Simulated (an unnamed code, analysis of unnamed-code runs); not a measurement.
# Na2WO4 (Fd-3m), O_i hop between voids (2.9 Å): attempt frequency at charge 0

Aim: the prefactor of a hop in Na2WO4 (Fd-3m) (O_i hop between voids (2.9 Å), charge 0) from the modes of the moving atom at the start and at the top of a path found beforehand. Model: a cell of 56 host atoms with 1 O put in.

Method: plane-wave PAW DFT, PBEsol; finite-difference force constants of the moving atom alone, in the unnamed code.

## (1) Starting point

The cell holds 57 atoms: 16 Na, 8 W and 33 O. Cell: a = 9.109 Å, b = 9.109 Å, c = 9.109 Å, α = 90.0°, β = 90.0°, γ = 90.0°. It derives from Na2WO4 (space group Fd-3m). Nearest the centre at fractional (0.512, 0.512, 0.352): W24 at 1.36 Å, O52 at 1.39 Å, O53 at 1.67 Å, O57 at 1.93 Å, Na16 at 2.63 Å, O26 at 2.64 Å, Na9 at 2.70 Å, O47 at 2.76 Å.

The cell's shortest repeat is 9.1 Å.

## (2) Vibrations of the moving atom at the start point

Harmonic transition-state theory takes the prefactor from the modes at the minimum and at the top. Only the moving atom is displaced, by 0.02 Å, which takes six displaced runs and a reference; the host's atoms are held.

q0.start.modes/input.yaml

```yaml
crystal:
  lattice:
    - [9.1091061, 0.0, 0.0]
    - [0.0, 9.1091061, 0.0]
    - [0.0, 0.0, 9.1091061]
  atoms:
    - { symbol: Na, position: [0.12647235, 0.37483179, 0.37876459] }
    - { symbol: Na, position: [0.12440913, 0.87680247, 0.8794871] }
    - { symbol: Na, position: [0.62189327, 0.38224756, 0.85752444] }
    - { symbol: Na, position: [0.6262287, 0.87518305, 0.38130032] }
    - { symbol: Na, position: [0.3744041, 0.12567612, 0.37920494] }
    - { symbol: Na, position: [0.37208642, 0.62635149, 0.87825675] }
    - { symbol: Na, position: [0.87275363, 0.12731226, 0.88391807] }
    - { symbol: Na, position: [0.8726131, 0.6209374, 0.37751388] }
    - { symbol: Na, position: [0.37300761, 0.37778865, 0.12687722] }
    - { symbol: Na, position: [0.37534609, 0.8750637, 0.62967717] }
    - { symbol: Na, position: [0.87818009, 0.37323971, 0.62924031] }
    - { symbol: Na, position: [0.8780882, 0.87597149, 0.13182438] }
    - { symbol: Na, position: [0.12618763, 0.12608044, 0.13011241] }
    - { symbol: Na, position: [0.12437358, 0.62533313, 0.62779445] }
    - { symbol: Na, position: [0.62620493, 0.12378973, 0.62997407] }
    - { symbol: Na, position: [0.6218453, 0.64764241, 0.12247457] }
    - { symbol: W, position: [0.24948034, 0.25095083, 0.75294979] }
    - { symbol: W, position: [0.24943167, 0.75187032, 0.25367976] }
    - { symbol: W, position: [0.75471223, 0.24538995, 0.25991834] }
    - { symbol: W, position: [0.74935144, 0.75147561, 0.75334444] }
    - { symbol: W, position: [0.00161839, -0.00171939, 0.50666699] }
    - { symbol: W, position: [-0.0005279, 0.50238653, 0.00236461] }
    - { symbol: W, position: [0.49796599, 0.00500413, 0.00336765] }
    - { symbol: W, position: [0.49790677, 0.50162966, 0.49994097] }
    - { symbol: O, position: [0.36333022, 0.13765309, 0.64001469] }
    - { symbol: O, position: [0.36226533, 0.63952497, 0.13904651] }
    - { symbol: O, position: [0.87255902, 0.13296108, 0.1503257] }
    - { symbol: O, position: [0.8620256, 0.63708664, 0.64065395] }
    - { symbol: O, position: [0.13607763, 0.36413019, 0.63998513] }
    - { symbol: O, position: [0.13602286, 0.86491087, 0.14053723] }
    - { symbol: O, position: [0.63284532, 0.29919513, 0.09003276] }
    - { symbol: O, position: [0.63639556, 0.86482923, 0.64017667] }
    - { symbol: O, position: [0.13643539, 0.13816935, 0.86690316] }
    - { symbol: O, position: [0.1363443, 0.63792569, 0.36640609] }
    - { symbol: O, position: [0.6454856, 0.13184036, 0.37335771] }
    - { symbol: O, position: [0.63449731, 0.63871087, 0.86593174] }
    - { symbol: O, position: [0.36232915, 0.36551315, 0.865318] }
    - { symbol: O, position: [0.36324936, 0.86473272, 0.36702562] }
    - { symbol: O, position: [0.87294855, 0.35439768, 0.37247528] }
    - { symbol: O, position: [0.86193767, 0.86406876, 0.86789599] }
    - { symbol: O, position: [0.38058535, 0.11462395, 0.1161401] }
    - { symbol: O, position: [0.38709973, 0.61162968, 0.61853563] }
    - { symbol: O, position: [0.88838919, 0.11113624, 0.6205515] }
    - { symbol: O, position: [0.8860071, 0.61557723, 0.11552432] }
    - { symbol: O, position: [0.11207931, 0.38886616, 0.11595034] }
    - { symbol: O, position: [0.11526801, 0.88510898, 0.61982387] }
    - { symbol: O, position: [0.61499878, 0.38620878, 0.60727638] }
    - { symbol: O, position: [0.61501161, 0.89768524, 0.1188519] }
    - { symbol: O, position: [0.11537957, 0.11120941, 0.39377519] }
    - { symbol: O, position: [0.11293641, 0.61552709, 0.88911422] }
    - { symbol: O, position: [0.60925663, 0.11383553, 0.88392149] }
    - { symbol: O, position: [0.60919971, 0.62149792, 0.39162894] }
    - { symbol: O, position: [0.38073805, 0.388912, 0.39000668] }
    - { symbol: O, position: [0.38742355, 0.88638874, 0.89314962] }
    - { symbol: O, position: [0.88594451, 0.38913726, 0.8893052] }
    - { symbol: O, position: [0.88845353, 0.88444322, 0.39372726] }
    - { symbol: O, position: [0.63367471, 0.41601353, 0.20689018] }
  symmetry: { detect: false }
basis:
  ecutwfc: 420
  xc_grid: 2
hamiltonian:
  xc: pbesol
kpoints:
  mp_grid: { grid: [1, 1, 1], shift: [0.25, 0.25, 0.25] }
scf:
  occupations: { method: fixed }
  max_iter: 120
phonons:
  supercell: [1, 1, 1]
  displaced_sites: [56]
  amplitude: 0.02
```

On the command line:

```console
$ dft run input.yaml --threads 4 --pin off --max-ram 14131MiB --backend cpu --events-out ev --progress --plain --runs-dir out
```

Numbers of over 12 decimals in the logs are rounded to 6 here.

Output:

```text
[... repeated set-up lines and file paths are left out, and long positions are rounded to six places ...]
Engine: dft, aarch64-unknown-linux-gnu
Pseudopotentials: kind: paw
Pseudopotential: Na, paw, valence charge 9, recommended cutoff 420 eV (normal), Na.paw
Pseudopotential: W, paw, valence charge 14, recommended cutoff 420 eV (normal), W.paw
Pseudopotential: O, paw, valence charge 6, recommended cutoff 420 eV (normal), O.paw
Functional definition: PBEsol
  exchange = pbesol_x
  correlation = pbesol_c
Crystal: 57 atoms, lattice volume = 755.835 Å³
Basis set: ecut = 420 eV, 14771 PW (Γ), exchange–correlation on 128×128×128 points (8 copies of the dense FFT grid, shifted against one another)
Bands: 284, of which v1, the nominal top of the filled ones, is band 227 counted from 1 (226 counted from 0)
Symmetry: 1 space group operations
k-points: 1
Non-local potential: Na, projectors of the file, l = 0: 3, l = 1: 2, l = 2: 1
Non-local potential: W, projectors of the file, l = 0: 3, l = 1: 2, l = 2: 2, l = 3: 1
Non-local potential: O, projectors of the file, l = 0: 2, l = 1: 2, l = 2: 1
PAW form: soft (Blöchl's): semilocal exchange-correlation on the pseudo side does not see the compensation charge
PAW frozen core: Na, regenerated for the run's functional, and the local potential with it (the file was generated under x = pbe(κ = 0.804, μ = 0.219515), c = pbe(β = 0.066725))
PAW frozen core: W, regenerated for the run's functional, and the local potential with it (the file was generated under x = pbe(κ = 0.804, μ = 0.219515), c = pbe(β = 0.066725))
PAW frozen core: O, regenerated for the run's functional, and the local potential with it (the file was generated under x = pbe(κ = 0.804, μ = 0.219515), c = pbe(β = 0.066725))
PAW one-centre angular grid: Na, 110 points (default); XC on 64 Gauss nodes
PAW one-centre angular grid: W, 590 points (default); XC on 64 Gauss nodes
PAW one-centre angular grid: O, 110 points (default); XC on 64 Gauss nodes
Initial density: superposition of atomic densities (neutral atoms: chi_scale 0, normalization atom), corrected by the library's trained network
Initial wavefunctions: pseudopotential atomic-orbital guess
Functional: x = pbesol(κ = 0.804, μ = 0.123457), c = pbesol(β = 0.046)
SCF iter   1: F=—  HF=-124210.567464 eV  |F-HF|=—  |Δ(HF+E_count)|=         —  Δρ=1.52e-2  dr2=1.81e0  ethr=1.77e-3  ⟨swp⟩=5.0  Hψ=1019  notcnv=0  defer=50
preconditioner: auto → Resta (q_TF=auto, 2.506 Å⁻¹)  ε∞=3.5  [insulator: Δε(μ)=3.756 eV  Ē_g=16.149 eV  n_scr=202 (ndim 8)  ℏωp=25.6 eV  f_vac=0.049  ε∞_Penn≈3.5]
SCF iter   2: F=—  HF=-124210.271450 eV  |F-HF|=—  |Δ(HF+E_count)|=   2.96e-1  Δρ=6.73e-3  dr2=3.59e-1  ethr=4.00e-4  ⟨swp⟩=2.0  Hψ=458  notcnv=0  defer=55
SCF iter   3: F=—  HF=-124210.200572 eV  |F-HF|=—  |Δ(HF+E_count)|=   7.09e-2  Δρ=1.27e-3  dr2=1.00e-2  ethr=7.91e-5  ⟨swp⟩=2.0  Hψ=366  notcnv=0  defer=55
SCF iter   4: F=—  HF=-124210.200172 eV  |F-HF|=—  |Δ(HF+E_count)|=   4.01e-4  Δρ=4.08e-4  dr2=1.37e-3  ethr=2.20e-6  ⟨swp⟩=3.0  Hψ=465  notcnv=0  defer=55
SCF iter   5: F=—  HF=-124210.200155 eV  |F-HF|=—  |Δ(HF+E_count)|=   1.66e-5  Δρ=1.84e-4  dr2=3.32e-4  ethr=3.01e-7  ⟨swp⟩=2.0  Hψ=416  notcnv=0  defer=55
SCF iter   6: F=—  HF=-124210.200200 eV  |F-HF|=—  |Δ(HF+E_count)|=   4.48e-5  Δρ=9.58e-5  dr2=7.41e-5  ethr=7.31e-8  ⟨swp⟩=2.0  Hψ=365  notcnv=0  defer=52
SCF iter   7: F=—  HF=-124210.204214 eV  |F-HF|=—  |Δ(HF+E_count)|=   4.01e-3  Δρ=3.99e-5  dr2=1.02e-5  ethr=1.63e-8  ⟨swp⟩=2.0  Hψ=454  notcnv=0  defer=51
SCF iter   8: F=—  HF=-124210.206049 eV  |F-HF|=—  |Δ(HF+E_count)|=   1.83e-3  Δρ=1.25e-5  dr2=1.28e-6  ethr=2.24e-9  ⟨swp⟩=2.0  Hψ=383  notcnv=0  defer=53
SCF iter   9: F=—  HF=-124210.206049 eV  |F-HF|=—  |Δ(HF+E_count)|=   2.91e-7  Δρ=9.76e-6  dr2=7.07e-7  ethr=2.82e-10  ⟨swp⟩=2.0  Hψ=438  notcnv=0  defer=53
SCF iter  10: F=—  HF=-124210.206049 eV  |F-HF|=—  |Δ(HF+E_count)|=   1.14e-7  Δρ=2.24e-6  dr2=2.79e-8  ethr=1.56e-10  ⟨swp⟩=2.0  Hψ=357  notcnv=0  defer=53
[...]
SCF 1 converged in 13 iterations: F = -124210.206049 eV  dr2 = 3.28e-10
  greatest PAW one-centre occupation: 1.000 electrons in one spin orbital (limit 2), on the W atom at site 22 (counted from 0), in its partial waves of l = 0
Initial density: handed on by an earlier stage of this run
Initial wavefunctions: those handed on with the density
[...]
SCF 2 converged in 12 iterations: F = -124210.204468 eV  dr2 = 3.07e-11
[...]
SCF 3 converged in 9 iterations: F = -124210.204994 eV  dr2 = 1.76e-11
[...]
SCF 4 converged in 13 iterations: F = -124210.201403 eV  dr2 = 8.43e-12
[...]
SCF 5 converged in 9 iterations: F = -124210.201688 eV  dr2 = 2.57e-11
[...]
SCF 6 converged in 12 iterations: F = -124210.203634 eV  dr2 = 2.37e-11
iter 1 solved again at ethr=6.93e-9 eV; its pass at ethr=3.10e-3 eV (dr2=3.15e-5 eV) is discarded
SCF iter   1: F=—  HF=-124210.199344 eV  |F-HF|=—  |Δ(HF+E_count)|=         —  Δρ=1.93e-4  dr2=3.16e-5  ethr=6.93e-9  ⟨swp⟩=3.0  Hψ=868  notcnv=0  defer=50
SCF iter   2: F=—  HF=-124210.203365 eV  |F-HF|=—  |Δ(HF+E_count)|=   4.02e-3  Δρ=9.61e-5  dr2=7.82e-6  ethr=6.93e-9  ⟨swp⟩=2.0  Hψ=454  notcnv=0  defer=50
SCF iter   3: F=—  HF=-124210.203367 eV  |F-HF|=—  |Δ(HF+E_count)|=   2.10e-6  Δρ=3.22e-5  dr2=3.89e-6  ethr=1.72e-9  ⟨swp⟩=2.0  Hψ=414  notcnv=0  defer=50
SCF iter   4: F=—  HF=-124210.203367 eV  |F-HF|=—  |Δ(HF+E_count)|=   5.12e-7  Δρ=6.03e-6  dr2=1.90e-7  ethr=8.56e-10  ⟨swp⟩=2.0  Hψ=414  notcnv=0  defer=50
SCF iter   5: F=—  HF=-124210.203367 eV  |F-HF|=—  |Δ(HF+E_count)|=   2.61e-8  Δρ=1.97e-6  dr2=1.48e-8  ethr=4.18e-11  ⟨swp⟩=2.0  Hψ=414  notcnv=0  defer=50
SCF iter   6: F=—  HF=-124210.203367 eV  |F-HF|=—  |Δ(HF+E_count)|=   2.74e-9  Δρ=1.15e-6  dr2=9.74e-9  ethr=3.27e-12  ⟨swp⟩=2.0  Hψ=414  notcnv=0  defer=50
SCF iter   7: F=—  HF=-124210.203367 eV  |F-HF|=—  |Δ(HF+E_count)|=   1.15e-9  Δρ=2.73e-7  dr2=5.92e-10  ethr=2.14e-12  ⟨swp⟩=2.0  Hψ=357  notcnv=0  defer=50
SCF iter   8: F=—  HF=-124210.203367 eV  |F-HF|=—  |Δ(HF+E_count)|=  5.82e-11  Δρ=1.40e-7  dr2=1.56e-10  ethr=1.00e-12  ⟨swp⟩=5.0  Hψ=922  notcnv=0
SCF iter   9: F=-124210.203367 eV  HF=-124210.203367 eV  |F-HF|=5.82e-11  |Δ(HF+E_count)|=  4.37e-11  Δρ=5.77e-8  dr2=2.39e-11  ethr=1.00e-12  ⟨swp⟩=5.0  Hψ=820  notcnv=0
SCF 7 converged in 9 iterations: F = -124210.203367 eV  dr2 = 2.39e-11
SCF converged after 13 iterations
Free energy (F): -124210.206049 eV
Harris-Foulkes:  -124210.206049 eV  (|F-HF|=2.91e-11)
Internal energy: -124210.206049 eV  (E = F + TS)
E sigma→0 (E₀):  -124210.206049 eV
Fermi energy:    5.372390 eV
--- Per-component energies (eV) ---
  E_band       = -5780.060041
  E_kinetic    = 11271.115741
  E_local      = -40369.942868  (includes V_loc(G=0)·N_el)
  E_nonlocal   = 3469.871629
  E_hartree    = 14208.905488
  E_xc         = -5124.324688
  E_vxc        = -5764.779361  (∫ρ·V_xc dr)
  E_paw        = -76562.309385  (= ΣΔE_a)
  E_vpaw       = -2804.217209  (= ΣTr[D̂ρ^β])
  E_aug_tail   = 0.081170  (compensation charges beyond the density's cutoff)
  E_ewald      = -31107.417074
  E_core_change = 3.813939  (= ΣΔE_core)
  E_smearing   = -0.000000  (= −TS)
  E_closure    = -0.000000  (closes the sum)
  Σ components = -124210.206049   (vs F -124210.206049, Δ=0.00e0)
--- Forces (eV/Å), atoms counted from 1 ---
  atom   1  Na     0.00032500     0.00031627     0.00044448
  atom   2  Na     0.00095796     0.00078157     0.00114728
  [... 6 atoms left out ...]
  atom   9  Na     0.00540619    -0.00110795     0.00477613
  [... 6 atoms left out ...]
  atom  16  Na    -0.00119999     0.01528536    -0.00398304
  [... 7 atoms left out ...]
  atom  24  W     -0.00458098    -0.00200910     0.00822382
  [... 1 atom left out ...]
  atom  26  O      0.00620861    -0.00674321    -0.00463894
  [... 4 atoms left out ...]
  atom  31  O      0.00014707    -0.00340417    -0.00136786
  [... 10 atoms left out ...]
  atom  42  O      0.00239881     0.00056643    -0.00065269
  [... 4 atoms left out ...]
  atom  47  O     -0.00172163    -0.00117769     0.00437540
  [... 4 atoms left out ...]
  atom  52  O      0.00368858     0.00896362    -0.00726048
  atom  53  O     -0.00196101     0.00012681    -0.00104972
  [... 3 atoms left out ...]
  atom  57  O     -0.01281050    -0.01082205     0.00468473
  max |Σ_I F_I| component: 1.53e-4 eV/Å
--- Band table (eV) ---
  k-point 0: bands = ["-68.7481", "-68.3672", "-68.3517", "-68.3503", [... 276 left out ...] "14.6072", "14.6623", "14.7486", "14.9191"]
--- Phonons: 6 displaced members + reference (amplitude 0.02 Å, Σ member SCF iterations 64) ---
  symmetry images taken by strict's conditions (phonons.symmetry_images: auto; settled by no image being taken that strict refuses)
  force constants formed among 1 of 57 sites (O 56); the other 56 at rest. The modes move the named sites alone.
  the frequencies, the zero-point energy and the sums are of the block with the acoustic sum rule laid on its rows. Row sums over every site: 7.9e-5 eV/Å² at the most
  transpose residual: 4.4e-3 eV/Å²
  largest component of a force at the reference: 1.3e-2 eV/Å on a named site, 1.5e-2 eV/Å on a site at rest
  frequencies among the named sites at Γ of the cell (cm⁻¹): 223.30 477.78 658.19
  unstable modes among the named sites: 0
  frequencies as built, with no sum rule (cm⁻¹): 223.31 477.78 658.19
  zero-point energy: 0.084265 eV/cell   skipped modes (ω ≤ 0): 0
  not written: the harmonic force-constant file, the file of eigenvectors (these modes' are written with the force constants), the density of states and the dispersion, which are of every site
```

Elapsed: 78 s, on 4 threads of Arm Neoverse V2, shared host; peak memory 1.4 GiB; 4.9 min of CPU time.

The column dr2 measures how far the density is from self-consistency, as an energy; F and HF (Harris–Foulkes) agree once it is small.

Numbers from this step:

- free energy: -124210.2060 eV
- frequencies of moving atom: 223.3, 477.8, 658.2 cm⁻¹ (negative: imaginary)

The three modes are 223, 478 and 658 cm⁻¹: all real, a minimum for this atom with the others held.

[end of part 1 of 2]

[Logs are printed without paths, hosts, clocks, repeated set-up lines and the standing remarks that a program may print on its own settings, such as how far it seeks lower states.]

[Hosts, paths, dates, database ids (printed as entryN), source tags and the programs' standing remarks are cut or masked in the printed files.]
